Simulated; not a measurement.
# Where V_Na puts its levels in the gap of NaGaSi2O6 (C2/c), part 2 of 2

Wanted: the transition levels of a vacancy in NaGaSi2O6 (C2/c), from a cell of 40 host atoms with 1 Na taken out.

Place-levels on PBEsol runs: charge-transition levels and formation energies with image-charge correction and potential alignment at the atomic sites; PAW set soft_1.

So far. Step 5 (place-levels, PBEsol, cutoff 300): Under PBEsol the gap is 4.39 eV, (+1/0) 0.00 (with band filling), (0/−1) 0.33 eV; the stage before (PBEsol) gave a gap of 4.30 eV and levels within 0.02 eV of these.

**6. Levels against the band edges, PBEsol, cutoff 350**

Contents of qm1.s2/input.yaml:

```yaml
crystal:
  checkpoint: "../qm1.relax.run"
  host: checkpoint
total_charge: -1
basis:
  ecutwfc: 350
  xc_grid: 2
hamiltonian:
  xc: pbesol
  pseudopotentials: { kind: paw, paw: { folder: soft_1 }, xc_functional: pbe }
kpoints:
  mp_grid: { grid: [1, 1, 1] }
scf:
  occupations: { method: fermi_dirac, width: 0.01 }
  max_iter: 60
output:
  forces: true
  eigenvalues: true
  charged_corrections:
    epsilon: [3.09, 3.09, 3.12]
    static_epsilon: [[8.29, 0.0, -0.27], [0.0, 7.97, 0.0], [-0.27, 0.0, 8.09]]
    defect_position: [0.300183, 0.699817, 0.625]
checkpoint:
  write: "../qm1.s2.run"
  compress: false
  write_wavefunctions: false
  write_every: 100000
```

Wall time 3 s (4 threads of Arm Neoverse V1, shared host); peak memory 0.49 GiB; 9.9 s of CPU time.

Contents of levels.s2.yaml:

```yaml
host:
  run: host.s2.run
states: [qm1.s2.run, q0_M1.s2.run, qp1.s2.run, qp1_M2.s2.run]
geometry_from:
  qm1.s2.run: qm1.relax.run
  q0_M1.s2.run: q0_M1.relax_smeared.run
  qp1.s2.run: qp1.relax_smeared.run
  qp1_M2.s2.run: qp1_M2.relax_smeared.run
  host.s2.run: host.relax.run
```

Command:

```
$ dft place-levels levels.s2.yaml -- --threads 4 --pin off --max-ram 15073MiB
```

Numbers of over 12 decimals in the logs are rounded to 6 here.

The log of the run:

```text
[...]
(0/-1) 0.319 eV above the valence edge, 4.102 eV under the conduction edge
  edges by pbesol, gap 4.421 eV; the host is sampled to repeats of 6.48 Å
[... the lines on each state left out ...]
```

Elapsed: 0.22 s, on 4 threads.

Under PBEsol the gap is 4.42 eV, (+1/0) 0.00 (with band filling), (0/−1) 0.32 eV; the stage before (PBEsol) gave a gap of 4.39 eV and levels within 0.01 eV of these.

**7. Placing the levels, PBEsol, cutoff 600**

qm1.s3/input.yaml, as its differences from qm1.s2/input.yaml of step 6:

```diff
@@ -5,3 +5,3 @@
 basis:
-  ecutwfc: 350
+  ecutwfc: 600
   xc_grid: 2
@@ -23,3 +23,3 @@
 checkpoint:
-  write: "../qm1.s2.run"
+  write: "../qm1.s3.run"
   compress: false
```

Wall time 4.9 s (4 threads); peak memory 0.76 GiB.

Contents of levels.s3.yaml:

```yaml
host:
  run: host.s3.run
states: [qm1.s3.run, q0_M1.s3.run, qp1.s3.run, qp1_M2.s3.run]
geometry_from:
  qm1.s3.run: qm1.relax.run
  q0_M1.s3.run: q0_M1.relax_smeared.run
  qp1.s3.run: qp1.relax_smeared.run
  qp1_M2.s3.run: qp1_M2.relax_smeared.run
  host.s3.run: host.relax.run
```

Command:

```
$ dft place-levels levels.s3.yaml -- --threads 4 --pin off --max-ram 15073MiB
```

The log of the run:

```text
[...]
(0/-1) 0.320 eV above the valence edge, 4.111 eV under the conduction edge
  edges by pbesol, gap 4.431 eV; the host is sampled to repeats of 6.48 Å
[... the lines on each state left out ...]
```

It took 0.22 s on 4 threads.

Under PBEsol the gap is 4.43 eV, (+1/0) 0.00 (with band filling), (0/−1) 0.32 eV; the stage before (PBEsol) gave a gap of 4.42 eV and levels within 0.00 eV of these.

**8. Placing the levels, PBEsol, cutoff 700**

qm1.s4/input.yaml, as its differences from qm1.s3/input.yaml of step 7:

```diff
@@ -5,3 +5,3 @@
 basis:
-  ecutwfc: 600
+  ecutwfc: 700
   xc_grid: 2
@@ -23,3 +23,3 @@
 checkpoint:
-  write: "../qm1.s3.run"
+  write: "../qm1.s4.run"
   compress: false
```

Wall time 5.8 s (4 threads); peak memory 0.88 GiB; 21 s of CPU time.

Contents of levels.s4.yaml:

```yaml
host:
  run: host.s4.run
states: [qm1.s4.run, q0_M1.s4.run, qp1.s4.run, qp1_M2.s4.run]
geometry_from:
  qm1.s4.run: qm1.relax.run
  q0_M1.s4.run: q0_M1.relax_smeared.run
  qp1.s4.run: qp1.relax_smeared.run
  qp1_M2.s4.run: qp1_M2.relax_smeared.run
  host.s4.run: host.relax.run
```

Command:

```
$ dft place-levels levels.s4.yaml -- --threads 4 --pin off --max-ram 15073MiB
```

The log of the run:

```text
[...]
(0/-1) 0.320 eV above the valence edge, 4.111 eV under the conduction edge
  edges by pbesol, gap 4.431 eV; the host is sampled to repeats of 6.48 Å
[... the lines on each state left out ...]
```

It took 0.23 s on 4 threads.

Under PBEsol the gap is 4.43 eV, (+1/0) 0.00 (with band filling), (0/−1) 0.32 eV; the stage before (PBEsol) gave a gap of 4.43 eV and levels within 0.00 eV of these.

**9. place-levels, PBEsol, cutoff 800**

qm1.s5/input.yaml, as its differences from qm1.s4/input.yaml of step 8:

```diff
@@ -5,3 +5,3 @@
 basis:
-  ecutwfc: 700
+  ecutwfc: 800
   xc_grid: 2
@@ -23,3 +23,3 @@
 checkpoint:
-  write: "../qm1.s4.run"
+  write: "../qm1.s5.run"
   compress: false
```

Elapsed: 6.7 s, on 4 threads; peak memory 0.97 GiB; 24 s of CPU time.

Contents of levels.s5.yaml:

```yaml
host:
  run: host.s5.run
states: [qm1.s5.run, q0_M1.s5.run, qp1.s5.run, qp1_M2.s5.run]
geometry_from:
  qm1.s5.run: qm1.relax.run
  q0_M1.s5.run: q0_M1.relax_smeared.run
  qp1.s5.run: qp1.relax_smeared.run
  qp1_M2.s5.run: qp1_M2.relax_smeared.run
  host.s5.run: host.relax.run
```

Command:

```
$ dft place-levels levels.s5.yaml -- --threads 4 --pin off --max-ram 15073MiB
```

The log of the run:

```text
[...]
(0/-1) 0.320 eV above the valence edge, 4.111 eV under the conduction edge
  edges by pbesol, gap 4.431 eV; the host is sampled to repeats of 6.48 Å
[... the lines on each state left out ...]
```

Wall time 0.24 s (4 threads).

Under PBEsol the gap is 4.43 eV, (+1/0) 0.00 (with band filling), (0/−1) 0.32 eV; the stage before (PBEsol) gave a gap of 4.43 eV and levels within 0.00 eV of these.

**10. The ladder**

Levels between neighbouring charges, in eV above each run's own valence top:

```
                           gap (eV)  (+1/0)  (0/−1)  CPU time a state at this stage (restarts are quicker than cold starts)
PBEsol, zone centre alone      4.43    0.00    0.32                                                                    17 s
            cutoff 250 eV      4.30    0.00    0.35                                                                    14 s
            cutoff 300 eV      4.39    0.00    0.33                                                                    17 s
            cutoff 350 eV      4.42    0.00    0.32                                                                    22 s
            cutoff 600 eV      4.43    0.00    0.32                                                                    39 s
            cutoff 700 eV      4.43    0.00    0.32                                                                    48 s
            cutoff 800 eV      4.43    0.00    0.32                                                                    56 s
```

Cost of the single points in the series (mean over the states), on Arm Neoverse V1, shared host:

```
      setting  threads  wall time  peak memory (GiB)  SCF cycles  plane waves
cutoff 250 eV        4        4 s               0.50          22         3811
cutoff 300 eV        4      4.9 s               0.56          22         4967
cutoff 350 eV        4      5.9 s               0.63          23         6241
cutoff 600 eV        4       10 s                1.1          22        14051
cutoff 700 eV        4       13 s                1.3          22        17675
cutoff 800 eV        4       15 s                1.4          22        21649
```

**11. Results**

```yaml
gap_of_the_host: 4.43 eV (PBEsol)
level_plus_1_over_0: 0.00 eV above the valence top (-0.03 eV above the valence top without the band-filling term)
level_0_minus_1: 0.32 eV above the valence top
lowest_of_the_charges_placed_just_above_the_valence_top_0p02_ev: 0
lowest_of_the_charges_placed_just_below_the_conduction_bottom_0p02_ev: −1
lowest_formation_energy_at_mid_gap_of_the_charges_run_elemental_references: 3.08 eV
```

**Reading.** Of the charges placed (−1, 0 and +1), the lowest changes at 0.32 eV (0/−1) above the valence top, in a gap of 4.43 eV. (0/−1) lies nearer to a band edge than the share of the finite-size correction in it (0.70 eV), and that correction holds for a localised charge alone. Charges below −1 were not placed, so these runs say nothing of levels that involve them. States placed: +1 at 2 μB and 0 μB; 0 at 1 μB; −1 at 0 μB. Other spin states or structures, where not listed, weren't placed. The program finds carriers beyond a band edge of the host and adds a band-filling term at charge +1 (-0.03 eV); steps to such a charge show no bound level, and a defect level inside a band would be read the same way. Against the last setting (cutoff 800 eV) the levels differ by up to 0.03 eV at cutoff 250 eV, 0.01 eV at cutoff 300 eV, 0.00 eV at cutoff 350 eV, 0.00 eV at cutoff 600 eV, 0.00 eV at cutoff 700 eV; coarse members of the series are not the defect's levels. The program doubts the alignment of potentials for at least one state, a sign that the cell is small. What this leaves open: sampling at the zone centre alone can move energies of charged and open-shell states by tenths of an eV or more in cells of this size; the images are only 6.5 Å apart; PBEsol makes the gap too small and tends to spread out bound carriers; where a gas molecule sets a chemical potential or the host's formation energy, its binding is uncorrected.

[Logs are printed without paths, hosts, clocks, repeated set-up lines and the standing remarks that a program may print on its own settings, such as how far it seeks lower states.]

[Hosts, paths, dates, database ids (printed as entryN), source tags and the programs' standing remarks are cut or masked in the printed files.]

[Where a table of states has a column of steps, it counts the stored structures, which are thinned; the runs took as many ionic steps or more.]

[A defect's name tells the site on which it was built; relaxed atoms can leave that site.]

[For some hosts the program warned that the k-mesh of the response run may be too coarse for force constants and the static dielectric constant; such warnings are not shown here.]
